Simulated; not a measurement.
# Pt_Si in SiC (F-43m), charge 0, part 2 of 2

Aim: the structure, spin and electronic states of Pt_Si in SiC (F-43m) with charge 0. The model is a cell of 54 host atoms with 1 Si taken out and 1 Pt put in.

Plane-wave PAW DFT, r2SCAN; relaxation and single points of a defect supercell.

So far: Set-up; Geometry, r2SCAN.

## 3. Single point on the relaxed structure

Level of this step: plane-wave PAW DFT, r2SCAN; single point of a neutral defect supercell on the structure relaxed with r2SCAN; PAW set soft_1.

This run also reports how far each state near the gap is spread, and the spin density at the nuclei.

The input, q0_M2.point/input.yaml:

```yaml
crystal:
  checkpoint: "../q0_M2.relax.run"
  host: checkpoint
basis:
  ecutwfc: 500
  xc_grid: 2
hamiltonian:
  xc: r2scan
  pseudopotentials: { kind: paw, paw: { folder: soft_1 } }
kpoints:
  mp_grid: { grid: [2, 2, 2], shift: [0.5, 0.5, 0.5] }
magnetization:
  spin_polarized: true
  initial_magnetization: 2
  spin_locking: { lock_magnetization: hard }
scf:
  occupations: { method: fixed }
  max_iter: 100
output:
  forces: true
  eigenvalues: true
  charged_corrections:
    epsilon: 7.06
    static_epsilon: 10.43
    defect_position: [0.333333, 0.666667, 0.666667]
  eigenstates: { localisation: true }
  populations: true
  efg: {}
  band_densities: [{ bands: [v1, v1] }, { bands: [c1, c1] }]
  write_density: true
  write_potential: true
  volumetric_format: npy
checkpoint:
  read: "../q0_M2.relax.run"
  write: "../q0_M2.point.run"
  compress: false
  write_wavefunctions: false
  write_every: 100000
```

Command:

```console
$ dft run input.yaml --threads 4 --pin off --max-ram 7536MiB --backend cpu --events-out ev --progress --plain --runs-dir out
```

Numbers of over 12 decimals in the logs are rounded to 6 here.

What it wrote:

```text
[...]
crystal.checkpoint: the structure is that of <dir>, a `relax` run, at its step 10: its result, under r2scan at a charge of 0 e; 54 atoms read, 0 with a starting moment; crystal.structure_sha256 for this input is
Pt: output.efg is read without spin–orbit coupling, which moves field gradients at and beside such atoms by some per cent and up to a factor of two; PAW files take it under magnetization.noncollinear and magnetization.spin_orbit
[...]
Crystal: 54 atoms, lattice volume = 558.142 Å³
Basis set: ecut = 500 eV, 14163 PW (Γ), exchange–correlation on 144×144×144 points (8 copies of the dense FFT grid, shifted against one another)
Bands: 170, of which v1, the nominal top of the filled ones, is band 115 counted from 1 (114 counted from 0)
Symmetry: 1 space group operations
[...]
k-points: 4 of 8 (time reversal used)
[...]
Stability of the state it starts from, as read at its close in the collinear treatment: not read, because the mixer in use, unlike msr1, does not test its closes by its own steps (another_mixer); its run was given moments
Starting moments: Σ|m| = 2 μB on 54 of 54 sites; this step starts from the density that it was given
[...]
SCF iter   1: F=—  HF=-35959.874198 eV  |F-HF|=—  |Δ(HF+E_count)|=         —  Δρ=9.36e-7 (↑9.36e-7 ↓9.30e-7)  dr2=1.31e-8  dr2_τ=9.99e-11  dr2_m=1.05e-10  M=2.000 μB ∫|m|=2.055 μB  β_m=1.20  ethr=1.80e-11  ⟨swp⟩=3.5  Hψ=3207  notcnv=0
[...]
SCF iter   2: F=-35959.874198 eV  HF=-35959.874198 eV  |F-HF|=3.57e-9  |Δ(HF+E_count)|=   3.06e-9  Δρ=7.37e-7 (↑7.37e-7 ↓7.02e-7)  dr2=8.05e-9  dr2_τ=5.60e-11  dr2_m=5.06e-11  M=2.000 μB ∫|m|=2.055 μB  ethr=5.68e-12  ⟨swp⟩=7.0  Hψ=6285  notcnv=0
SCF 1 converged in 2 iterations: F = -35959.874198 eV  dr2 = 8.05e-9
[...]
this state was not tested for a lower state beside it, because the mixer in use, unlike msr1, does not test its closes by its own steps (another_mixer; see scf.mixing.algorithm and scf.lower_state_search)
SCF converged after 2 iterations
Magnetization: 2.0000 μB (116.0000 up, 114.0000 down)
Absolute magnetization: 2.0565 μB (∫|ρ↑−ρ↓|, with the PAW one-centre terms)
[...]
Per-site moments (μB) at R_I (Å): [(0.000259939, 0.777762), (0.000499391, 0.777966), (0.00034626, 0.777399), [... 51 left out ...]
Free energy (F): -35959.874198 eV
[...]
Internal energy: -35959.874198 eV  (E = F + TS)
E sigma→0 (E₀):  -35959.874198 eV
Fermi energy:    11.117165 (↑ 11.269592, ↓ 9.564390) eV
[...]
--- Forces (eV/Å), atoms counted from 1 ---
  atom   1  Si    -0.00013054    -0.00003912     0.00034208
  atom   2  C     -0.00025830     0.00013939     0.00001197
  [... 15 atoms left out ...]
  atom  18  C      0.00027874     0.00046953    -0.00049267
  [... 6 atoms left out ...]
  atom  25  Si    -0.00061042    -0.00001097     0.00007633
  [... 4 atoms left out ...]
  atom  30  C     -0.00014196     0.00037600    -0.00068657
  atom  31  Si     0.00002930     0.00025995     0.00043066
  [... 2 atoms left out ...]
  atom  34  C     -0.00104291    -0.00056758     0.00114066
  atom  35  Pt     0.00189290     0.00202942     0.00105444
  atom  36  C     -0.00042592    -0.00049845    -0.00121461
  [... 10 atoms left out ...]
  atom  47  Si    -0.00021916    -0.00006769    -0.00033210
  [... 3 atoms left out ...]
  atom  51  Si     0.00047445     0.00007635    -0.00054721
  [... 1 atom left out ...]
  atom  53  Si    -0.00015660     0.00023207     0.00066189
  [... 1 atom left out ...]
  max |Σ_I F_I| component: 4.91e-3 eV/Å
--- PAW observables at the nuclei: V_zz in 10²¹ V/m², potentials from the cell's mean, atoms counted from 1 ---
  [... 34 lines on atoms farther from the defect left out ...]
  atom  18  C  V_zz =    +2.961685   η = 0.1095   by run symmetry: allowed
            electrostatic potential = -418.474908 V   contact ρ = 866.425870 e/Å³   contact ρ_s (e/Å³): all electrons +0.162349, valence +0.257969
  [... 12 lines on atoms farther from the defect left out ...]
  atom  25  Si V_zz =    -0.702576   η = 0.8091   by run symmetry: allowed
[...]
atom  30  C  V_zz =    +2.969029   η = 0.1087   by run symmetry: allowed
[...]
atom  31  Si V_zz =    -0.820275   η = 0.0022   by run symmetry: allowed
[...]
atom  34  C  V_zz =    +2.341665   η = 0.1834   by run symmetry: allowed
[...]
atom  35  Pt V_zz =   -27.884611   η = 0.7891   by run symmetry: allowed
[...]
atom  36  C  V_zz =    +1.472191   η = 0.0952   by run symmetry: allowed
[...]
atom  47  Si V_zz =    +0.769159   η = 0.7964   by run symmetry: allowed
[...]
atom  51  Si V_zz =    -0.722920   η = 0.5430   by run symmetry: allowed
[...]
atom  53  Si V_zz =    -0.767799   η = 0.0569   by run symmetry: allowed
[...]
--- Band table (eV; the first three rows and the last of 8) ---
[...]
[... further k-points left out ...]
--- Löwdin populations: 54 sites ---
  site symbol       q [e]    m [muB]
     0     Si      2.9455     0.0007
     1      C      4.9694     0.0009
  [... 15 atoms left out ...]
    17      C      4.8504     0.1622
  [... 6 atoms left out ...]
    24     Si      2.9618     0.0104
  [... 4 atoms left out ...]
    29      C      4.8501     0.1613
    30     Si      2.9603     0.0040
  [... 2 atoms left out ...]
    33      C      4.8835     0.2316
    34     Pt     17.0728     0.5103
    35      C      4.9370     0.3509
  [... 10 atoms left out ...]
    46     Si      2.9688     0.0108
  [... 3 atoms left out ...]
    50     Si      2.9644     0.0085
  [... 1 atom left out ...]
    52     Si      2.9603     0.0024
  [... 1 atom left out ...]
  spilling = 0.009967 (of n_electrons = 230.000000)
--- Band densities, each state counted as filled ---
  window                                       electrons  max residual (eV)  cut levels
  bands: [v1, v1]                    1.000000 + 1.000000             2.4e-5           0
  bands: [c1, c1]                    1.000000 + 1.000000             2.1e-5           0
```

Run time: 50 s. Hardware: 4 threads of Arm Neoverse V2, shared host; peak memory 2.8 GiB.

From eigenstates.tsv, first k-point; energies on the run's zero. The participation number counts the atoms that a state is spread over, of 54; bands count from 0.

| spin | band | energy (eV) | occupation | participation | largest share on | share |
| --- | --- | --- | --- | --- | --- | --- |
| down | 108 | 8.938 | 1.00 | 36.2 | Pt35 | 0.05 |
| down | 109 | 8.943 | 1.00 | 36.6 | C32 | 0.05 |
| down | 110 | 9.253 | 1.00 | 18.2 | Pt35 | 0.17 |
| down | 111 | 9.270 | 1.00 | 17.7 | Pt35 | 0.18 |
| down | 112 | 9.508 | 1.00 | 34.1 | C38 | 0.04 |
| down | 113 | 9.509 | 1.00 | 34.1 | C10 | 0.04 |
| down | 114 | 11.529 | 0.00 | 8.0 | Pt35 | 0.27 |
| down | 115 | 11.734 | 0.00 | 8.2 | Pt35 | 0.26 |
| down | 116 | 11.804 | 0.00 | 8.1 | Pt35 | 0.25 |
| down | 117 | 12.780 | 0.00 | 47.5 | Si37 | 0.03 |
| down | 118 | 12.812 | 0.00 | 47.6 | Si9 | 0.03 |
| up | 110 | 9.161 | 1.00 | 22.1 | Pt35 | 0.14 |
| up | 111 | 9.166 | 1.00 | 22.0 | Pt35 | 0.14 |
| up | 112 | 9.472 | 1.00 | 33.5 | C38 | 0.05 |
| up | 113 | 9.476 | 1.00 | 33.5 | C10 | 0.05 |
| up | 114 | 10.778 | 1.00 | 7.5 | Pt35 | 0.27 |
| up | 115 | 11.270 | 1.00 | 8.0 | Pt35 | 0.25 |
| up | 116 | 11.361 | 0.00 | 8.0 | Pt35 | 0.25 |
| up | 117 | 12.722 | 0.00 | 48.0 | Si37 | 0.03 |
| up | 118 | 12.778 | 0.00 | 47.5 | Si9 | 0.03 |
| up | 119 | 12.781 | 0.00 | 47.6 | Si9 | 0.03 |
| up | 120 | 13.545 | 0.00 | 42.7 | Si11 | 0.04 |

Under r2SCAN at the first k-point of a 2×2×2 shifted mesh, the highest filled state is spin up, spread over 8 of 54 atoms, and the lowest empty one, 0.09 eV above it, is spin up, spread over 8 of 54 atoms.

Valence electrons by atom (Löwdin), nearest atoms first, with the excess over far atoms of the same element, which can also hold differences between inequivalent host sites (the log counts sites from 0):

| atom | distance from the centre (Å) | electrons | excess |
| --- | --- | --- | --- |
| Pt35 | 0.01 | 17.073 | - |
| C30 | 2.04 | 4.850 | -0.119 |
| C18 | 2.05 | 4.850 | -0.119 |
| C34 | 2.05 | 4.883 | -0.086 |
| C36 | 2.06 | 4.937 | -0.032 |
| Si47 | 3.09 | 2.969 | 0.024 |
| Si31 | 3.09 | 2.960 | 0.015 |
| Si53 | 3.09 | 2.960 | 0.015 |

The largest moments in the atoms' spheres: Pt35 0.36, C36 0.17, C34 0.11, C18 0.08, C30 0.08, C32 0.04 μB.

Contact couplings A = (2/3) μ0 ge μB gN μN ρs / (2S h), for each element's most abundant magnetic isotope:

| atom | isotope | distance from the centre (Å) | contact spin density (e/Å³) | A (MHz) |
| --- | --- | --- | --- | --- |
| Pt35 | 195Pt | 0.01 | -5.47 | -395.2 |
| C36 | 13C | 2.06 | 0.326 | 27.1 |
| C32 | 13C | 4.75 | 0.238 | 19.8 |
| C24 | 13C | 4.74 | 0.227 | 18.9 |
| C54 | 13C | 4.75 | 0.227 | 18.9 |
| C34 | 13C | 2.05 | 0.221 | 18.4 |
| C50 | 13C | 4.75 | 0.193 | 16.1 |
| C20 | 13C | 4.74 | 0.193 | 16.1 |
| C18 | 13C | 2.05 | 0.162 | 13.5 |
| C30 | 13C | 2.04 | 0.161 | 13.5 |

Spin density in the ac plane at fractional y = 0.667, through the centre, with atoms of Si and Pt within 0.45 Å of it.

Ten even steps from '0' (0.00 e/Å³) to '9' (0.26 e/Å³), each cell a mean:
```
00000000000000000000000000
00000000000000000000000000
00000000000000000000000000
00000111100000000000000000
00000123111100000000000000
00000024410210000000000000
00000035691010000000000000
00000136696100000000000000
00000146674210000000000000
00000124675321000000000000
00000012221011000000000000
00000000100000000000000000
00000000001110000000000000
00000000000000000000000000
00000000000000000000000000
00000000000000000000000000
00000000000000000000000000
00000000000000000000000000
00000000000000000000000000
00000000000000000000000000
00000000000000000000000000
00000000000000000000000000
00000000000000000000000000
00000000000000000000000000
```
Columns run along a (9.2 Å), rows up along c (9.2 Å). Atoms in or near the plane, at fractional coordinates: Si at (0.00, 0.00), Si at (0.00, 0.33), Si at (0.00, 0.67), Si at (0.33, 0.00), Si at (0.33, 0.33), Pt at (0.33, 0.67), Si at (0.67, 0.00), Si at (0.67, 0.33), Si at (0.67, 0.67).

Valence density in the ac plane at fractional y = 0.667, through the centre, with atoms of Si and Pt within 0.45 Å of it. It is the smooth field of the valence electrons, not physical close to the nuclei.

Values in units of 1e0 e/Å³, 13 rows by 16 columns, each cell a mean:
```
0.3 0.3 0.2 0.2 0.2 0.3 0.3 0.3 0.2 0.2 0.3 0.3 0.3 0.2 0.2 0.3
0.6 0.6 0.3 0.1 0.2 0.4 0.6 0.5 0.2 0.1 0.3 0.6 0.5 0.2 0.1 0.2
0.6 0.9 0.6 0.5 0.8 0.6 0.6 0.8 0.5 0.3 0.3 0.7 0.9 0.6 0.3 0.3
0.5 0.7 0.6 1.1 5.3 6.4 2.0 0.6 0.6 0.5 0.3 0.5 0.8 0.7 0.6 0.3
0.2 0.3 0.3 0.5 3.8 9.3 5.8 0.8 0.3 0.3 0.2 0.2 0.3 0.3 0.3 0.2
0.5 0.5 0.2 0.1 0.4 1.8 2.2 0.7 0.2 0.1 0.3 0.5 0.4 0.2 0.1 0.2
0.5 0.8 0.6 0.3 0.2 0.3 0.6 0.6 0.3 0.2 0.3 0.7 0.8 0.5 0.2 0.2
0.5 0.8 0.9 0.6 0.3 0.4 0.7 0.8 0.7 0.4 0.3 0.6 0.9 0.8 0.5 0.3
0.2 0.4 0.4 0.4 0.3 0.2 0.4 0.5 0.5 0.4 0.2 0.3 0.4 0.4 0.4 0.2
0.4 0.4 0.2 0.1 0.2 0.4 0.4 0.3 0.2 0.2 0.3 0.4 0.3 0.2 0.1 0.3
0.5 0.7 0.4 0.2 0.2 0.4 0.7 0.6 0.2 0.1 0.3 0.6 0.7 0.3 0.1 0.2
0.5 0.9 0.8 0.5 0.3 0.4 0.8 0.9 0.6 0.3 0.3 0.7 0.9 0.7 0.4 0.3
0.3 0.6 0.6 0.6 0.3 0.2 0.5 0.6 0.6 0.4 0.2 0.4 0.6 0.6 0.5 0.2
```
Columns run along a (9.2 Å), rows up along c (9.2 Å). Atoms in or near the plane, at fractional coordinates: Si at (0.00, 0.00), Si at (0.00, 0.33), Si at (0.00, 0.67), Si at (0.33, 0.00), Si at (0.33, 0.33), Pt at (0.33, 0.67), Si at (0.67, 0.00), Si at (0.67, 0.33), Si at (0.67, 0.67).

Electrostatic potential energy in the ac plane at fractional y = 0.667, through the centre, with atoms of Si and Pt within 0.45 Å of it. With pseudopotentials it is smooth inside the atoms' cores, unlike the true potential.

Values in eV, 13 rows by 16 columns, each cell a mean:
```
-18 -16   8  10  -5 -16 -21   2  11   2 -15 -20  -7  10   8 -12
  3   3   9  11  11   6   1   7  11  11   8   1   4  10  11  10
  6  -1   6   6  -3   3   6   2   8   5   5   5  -2   7   6   4
-14   1   7  -5 -26 -25 -10   6   6 -14 -18 -11   2   5  -7 -20
-12 -14   9   6 -20 -27 -26  -1  10  -4 -14 -17  -6  10   3 -17
 -8  -5   8  12   7  -9 -15   1  11  10   1  -9   0  10  11   5
  8   2   7  10   9   9   6   7  10   9   9   6   2   9   9   8
 -7   0   1   2 -16 -12   2   1   5 -10 -15  -3  -1   4  -4 -17
-10 -10   9   5 -18  -7 -16   5   8 -10 -11 -16  -2   9  -1 -17
-16 -12   7  11   2 -14 -17   3  11   8  -9 -18  -6   9  10  -3
  8   4   9  11  10   9   4   7  11  11  10   6   5  10  10  10
  1  -1   1   5  -7  -3   2  -2   6  -3  -5   3  -3   4   0  -9
-14  -4   7   3 -21 -11 -11   6   7 -15 -13 -15   3   8  -6 -18
```
Columns run along a (9.2 Å; values clipped at the 3rd and 97th percentile), rows up along c (9.2 Å). Atoms in or near the plane, at fractional coordinates: Si at (0.00, 0.00), Si at (0.00, 0.33), Si at (0.00, 0.67), Si at (0.33, 0.00), Si at (0.33, 0.33), Pt at (0.33, 0.67), Si at (0.67, 0.00), Si at (0.67, 0.33), Si at (0.67, 0.67).

From the caveats of place-levels on the r2SCAN run of this state at a 2×2×2 shifted mesh, each cut to its opening words:

- charge 0 (2 μB): filled levels lie above empty ones at the fixed electron count
- charge 0 (2 μB): flagged: stability check not made

## 4. What came out

```yaml
charge: 0
total_moment: 2.00 μB, locked in the input
energy_over_the_lowest_state_of_this_charge_uncorrected: 0.16 eV
energy_gained_in_the_first_finished_relaxation_of_this_state_as_set_up: 2.68 eV, from the randomly displaced start
largest_displacement_from_the_ideal_sites: 0.17 Å
neighbours_of_pt35: C 2.04, C 2.04, C 2.05, C 2.06, Si 3.09, Si 3.09, Si 3.09, Si 3.10, Si 3.10, Si 3.10, Si 3.10, Si 3.10, Si 3.10, Si 3.10 Å
move_of_pt35_off_its_site: 0.00 Å
highest_filled_state_at_the_first_k_point: spin up, spread over 8 of 54 atoms
lowest_empty_state_at_the_first_k_point: 0.09 eV above it, spin up, spread over 8 of 54 atoms
largest_contact_hyperfine_coupling: -395 MHz (195Pt, Pt35)
```

**Reading.** At charge 0 the cell relaxes by 2.68 eV from its start (a figure that depends in part on that start) in its first finished relaxation; after the last one (r2SCAN) atoms stand up to 0.17 Å from the ideal sites; at the first k-point the highest filled state is spread over 8 of 54 atoms and the lowest empty one lies 0.09 eV above it. place-levels (r2SCAN) holds charge 0 at 0 μB (lowest) and 2 μB (0.16 eV over the lowest), and puts (+1/0) at 0.89 eV and (0/−1) at 1.71 eV above the valence top, with a gap of 1.71 eV. Another run of this charge, with another spin or start, lies 0.16 eV lower under r2SCAN at a 2×2×2 shifted mesh, a margin that sampling or further relaxation can turn. The energy fell by 2.679 eV from the randomly displaced start; against the sites as typed, C36 ends farthest off, by 0.17 Å, once the mean shift is taken out. Limits: r2SCAN makes the gap too small and tends to spread out bound carriers; spin–orbit coupling, which can matter with heavy atoms, is left out.

[Logs are printed without paths, hosts, clocks, repeated set-up lines and the standing remarks that a program may print on its own settings, such as how far it seeks lower states.]

[Hosts, paths, dates, database ids (printed as entryN), source tags and the programs' standing remarks are cut or masked in the printed files.]

[A defect's name tells the site on which it was built; relaxed atoms can leave that site.]

[For some hosts the program warned that the k-mesh of the response run may be too coarse for force constants and the static dielectric constant; such warnings are not shown here.]
